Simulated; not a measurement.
# VBr3: checking a spin model with pencil and paper

Given the computed couplings of VBr3, work out by hand what they imply, and check the program's own numbers.

Main program and level: unnamed code; r²SCAN with U = 1.6 eV on V d; plane-wave spin-polarised DFT, collinear, default PAW files, exchange couplings from one run's states.

In doubt: couplings from runs with rigid moments are approximate, which bears on exchange couplings and what follows from them.

### 1. The structure

It takes space group P6_3/mmc (No. 194, hexagonal). The conventional cell has a = 9.943 Å, b = 9.943 Å, c = 3.363 Å, α = 90.00°, β = 90.00°, γ = 120.00°. Nearest to V lie 6 Br at 2.56 Å. Nearest to Br lie 2 V at 2.56 Å. Farther neighbours and most contacts between anions are not listed.

### 2. The couplings

input.yaml

```yaml
crystal:
  lattice:
    - [9.9426835991, 0.0, 0.0]
    - [-4.9713417996, 8.6106165786, 0.0]
    - [0.0, 0.0, 6.72699]
  atoms:
    - { symbol: V, position: [0.66666667, 0.33333333, 0.125], spin: 1.9 }
    - { symbol: V, position: [0.66666667, 0.33333333, 0.625], spin: -1.9 }
    - { symbol: V, position: [0.33333333, 0.66666667, 0.375], spin: 1.9 }
    - { symbol: V, position: [0.33333333, 0.66666667, 0.875], spin: -1.9 }
    - { symbol: Br, position: [0.44195, 0.220975, 0.375] }
    - { symbol: Br, position: [0.44195, 0.220975, 0.875] }
    - { symbol: Br, position: [0.779025, 0.220975, 0.375] }
    - { symbol: Br, position: [0.779025, 0.220975, 0.875] }
    - { symbol: Br, position: [0.779025, 0.55805, 0.375] }
    - { symbol: Br, position: [0.779025, 0.55805, 0.875] }
    - { symbol: Br, position: [0.55805, 0.779025, 0.125] }
    - { symbol: Br, position: [0.55805, 0.779025, 0.625] }
    - { symbol: Br, position: [0.220975, 0.779025, 0.125] }
    - { symbol: Br, position: [0.220975, 0.779025, 0.625] }
    - { symbol: Br, position: [0.220975, 0.44195, 0.125] }
    - { symbol: Br, position: [0.220975, 0.44195, 0.625] }
magnetization:
  spin_polarized: true
kpoints:
  mp_grid: { grid: [4, 4, 4] }
  band_path:
    path:
      - [0.0, 0.0, 0.0]
      - [0.5, 0.0, 0.0]
      - [0.3333333333, 0.3333333333, 0.0]
      - [0.0, 0.0, 0.0]
      - [0.0, 0.0, 0.5]
      - [0.5, 0.0, 0.5]
      - [0.3333333333, 0.3333333333, 0.5]
    npoints: 11
hamiltonian:
  xc: r2scan
  hubbard:
    sites: [{ species: V, l: d, u_eff: 1.6, starting_ns: occupation_matrices }]
    projectors: ortho-atomic
scf:
  occupations: { method: fermi_dirac, width: 0.02 }
  lower_state_search: "off"
output:
  write_bands: true
  eigenstates:
    nscf_kmesh: { grid: [4, 4, 4] }
    top_band: c102
    exchange_couplings: { magnetic: [{ species: V }], moments: rigid }
checkpoint:
  read: ground.run
```

Command:

```sh
$ dft run input.yaml --threads 4 --pin off --max-ram 8192MiB --backend cpu --events-out ev --progress --plain --runs-dir out
```

Numbers of over 12 decimals in the logs are rounded to 6 here.

Output:

```text
Warning: crystal.symmetry: narrowed to the stabiliser of the occupation matrices — unitary ops 12 → 4, anti-unitary 12 → 4; lowered by the specified shells (site 0, l: d), (site 1, l: d), (site 2, l: d), (site 3, l: d); largest admitted image defect 8.9e-16, smallest excluded 6.2e-1 — at a splitting's scale: the group the occupation matrices' own texture admits
[...]
k-point 0 ↑: bands = [... 64 lower, 0.6588, 0.6699, 0.6699, 0.9699, 2.9087, 2.9753, 3.9070, 3.9135, ... 16 higher]
  k-point 1 ↑: bands = [... 64 lower, 0.7016, 0.8151, 0.9082, 1.1222, 2.9954, 3.0921, 3.6694, 3.6696, ... 16 higher]
  k-point 2 ↑: bands = [... 64 lower, 0.7895, 0.7897, 1.1319, 1.2077, 3.1452, 3.1768, 3.4797, 3.4800, ... 16 higher]
  k-point 23 ↓: bands = [... 64 lower, 0.5299, 0.5321, 1.1497, 1.2129, 3.1596, 3.1689, 3.4497, 3.5252, ... 16 higher]
Occupation matrices written to <dir>
[key lines of the parts left out:]
SCF converged after 14 iterations
Magnetization: 0.0000 μB (68.0000 up, 68.0000 down)
Free energy (F): -45195.493694 eV
Fermi energy:    2.059527 eV
```

The job ended after 9.2 min (4 threads of Arm Neoverse V1, shared host; peak memory 5.6 GiB; 36 min of CPU time).

This run about the antiferromagnetic state, at rigid moments, gave the couplings below. The convention is E = −Σ J_ij e_i·e_j over ordered pairs of unit vectors, so every pair counts twice and J > 0 favours parallel moments. The V atoms that carry the moments see the same couplings, so one of them stands for all; s is +1 for neighbours whose moment is parallel in this state and −1 for opposed ones.

```tsv
distance (Å)	neighbours z	s	J (meV)
3.36	2	-1	-5.9
5.98	1	+1	-0.0184
5.98	2	+1	0.00964
5.98	1	-1	-0.0195
5.98	2	-1	0.00936
6.73	2	+1	-0.474
```

Shells beyond 6.73 Å are left out: from this cut on the running sum stays, over the next shells, within 2.5 % of the sum out to 10.5 Å, so closeness to the program's value is partly built in; the exercise shows the formula.

### 3. The molecular field

In mean field each spin sees h = 2 J₀ m along its own direction, with J₀ = Σ z s J (the 2 comes from counting each pair twice). For classical unit spins m = coth x − 1/x with x = h/k_BT, which is x/3 for small x, so order sets in at k_BT = 2 J₀/3.

| distance (Å) | z × s × J | term (meV) | running J₀ (meV) | 2 J₀/3k_B (K) |
| --- | --- | --- | --- | --- |
| 3.36 | 2 × (-1) × (-5.9) | 11.8 | 11.8 | 91.3 |
| 5.98 | 1 × (+1) × (-0.0184) | -0.0184 | 11.8 | 91.2 |
| 5.98 | 2 × (+1) × (0.00964) | 0.0193 | 11.8 | 91.3 |
| 5.98 | 1 × (-1) × (-0.0195) | 0.0195 | 11.8 | 91.5 |
| 5.98 | 2 × (-1) × (0.00936) | -0.0187 | 11.8 | 91.3 |
| 6.73 | 2 × (+1) × (-0.474) | -0.948 | 10.9 | 84.0 |

With k_B = 0.08617 meV/K: T = 2 × 10.85 / (3 × 0.08617) = 84.0 K. The program, summing all shells, gives 84.2 K.

### 4. Energies of other orders

The energy of a collinear order is −Σ z s J a spin, with the signs s of that order. Summed by program over every pair out to 10.5 Å, against the free energies of self-consistent runs at a smearing of 0.02 eV (meV a magnetic atom, above «antiferro q=(0,0,1/2) +−+−»; q in fractions of the reciprocal vectors of the smallest cell):

| typed order | from the couplings | self-consistent | largest moment (μB) |
| --- | --- | --- | --- |
| antiferro q=(0,1/2,0) +−+− | 23.5 | 23.9 | 1.89 |
| antiferro +− | 23.6 | 24.1 | 1.89 |
| antiferro q=(0,1/2,0) +−−+ | 23.9 | 24.3 | 1.89 |

### 5. Summary of results

```
J₀ from the table                     : 10.9 meV
mean-field temperature by hand        : 84.0 K
mean-field temperature of the program : 84.2 K
```

**Reading.** The table gives J₀ = 10.9 meV and a mean-field temperature of 84.0 K, 0.32 % from the program's value. Summed by distance, the neighbours at 3.36 Å support the order most, with 11.8 meV. The negative terms, 3 of 6, work against the order and lower J₀ by 0.985 meV together. The couplings miss the energies of the other orders by up to 2 %; leaving out the last 1 Å of pairs moves the sums by up to 0.0976 meV. Mean field leaves out fluctuations and overshoots; the program gave no Tyablikov temperature for this state.

What this leaves open: This exercise is set only for crystals whose listed pairs give the program's mean-field value within 4 %, so that agreement is no test of the method. Temperatures are for classical spins of fixed length. Couplings at rigid moments can miss size and sign. The cell is a computed entry of a database, at its computed volume; whether it is the phase that this substance takes at low temperature was not checked, so the results belong to this structure alone. Left out of this account: 1 Monte Carlo run that failed a check (kept pairs that miss the full mean field or do not join the spins in all directions, a cold end out of equilibrium, or a doubtful anisotropy). The program's own search for lower states was off in the run that this rests on.

[Logs and program files are shortened in this print: banners, set-up blocks, solver, clock and traceback lines can be left out without a mark of their own.]

[Logs are printed without paths, hosts, clocks, repeated set-up lines and the standing remarks that a program may print on its own settings, such as how far it seeks lower states.]

[Hosts, paths, dates, database ids (printed as entryN), source tags and the programs' standing remarks are cut or masked in the printed files.]

[Where a cell is said to come from a database of computed structures, the database is the Materials Project.]
